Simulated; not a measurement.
Planning a run of the program on NbS2Cl2 (layers cut from the bulk crystal). The input:

```yaml
crystal:
  lattice:
    - [6.3563652822, 0.0184307147, 0.0]
    - [-3.0768572646, 5.4266171689, 0.0]
    - [0.0, 0.0, 31.3]
  atoms:
    - { symbol: S, position: [1.0, 0.1511311842, 0.4349992932] }
    - { symbol: Cl, position: [0.4135834069, 0.0202418744, 0.453724526] }
    - { symbol: Cl, position: [0.5864165931, 0.6066584675, 0.453724526] }
    - { symbol: S, position: [1.0, 0.4166964946, 0.4720881732] }
    - { symbol: Nb, position: [0.7406669495, 0.9941661357, 0.5] }
    - { symbol: Nb, position: [0.2593330505, 0.2534991863, 0.5] }
    - { symbol: S, position: [1.0, 0.8309688274, 0.5279118268] }
    - { symbol: Cl, position: [0.4135834069, 0.6410068545, 0.546275474] }
    - { symbol: Cl, position: [0.5864165931, 0.2274234476, 0.546275474] }
    - { symbol: S, position: [1.0, 0.0965341378, 0.5650007068] }
  periodic: [true, true, false]
kpoints:
  mp_grid: { grid: [3, 3, 1] }
  band_path:
    path:
      - [0.0, 0.0, 0.0]
      - [0.5, 0.0, 0.0]
      - [0.3333333333, 0.3333333333, 0.0]
      - [0.4, 0.0, 0.0]
    npoints: 1
hamiltonian:
  xc: hse06
  pseudopotentials: { kind: paw, paw: { folder: soft_1 } }
scf:
  occupations: { method: fixed }
  n_extra_bands: 7
output:
  eigenvalues: true
  write_density: true
  write_potential: true
  elf: true
  volumetric_format: npy
```

```sh
dft run input.yaml --threads 4 --pin off --max-ram 17510MiB --backend cpu --events-out ev --progress --plain --runs-dir out
```

Question: How long will it take on 4 threads of Arm Neoverse V1, shared host, and how much memory?

It took 8.2 min; on shared hardware allow 4.1 min to 16 min. Peak host memory was 16 GiB. The sizes that set the cost: 21253 plane waves a state, 4 irreducible k points and 19 SCF cycles.

Exact exchange couples every pair of k points and filled bands, so it costs far more than a semilocal run.

[Paths, hosts, dates, memory and timing lines, banners, echoed tables and standing remarks are left out of the program output.]

[Logs are printed without paths, hosts, clocks, repeated set-up lines and the standing remarks that a program may print on its own settings, such as how far it seeks lower states.]

[Runs of the session that timed out or met a known fault of the program may be left out.]

[Cells called generated may have been cut or substituted from an entry of the Crystallography Open Database or the Materials Project.]

[Hosts, paths, dates, database ids (printed as entryN), source tags and the programs' standing remarks are cut or masked in the printed files.]
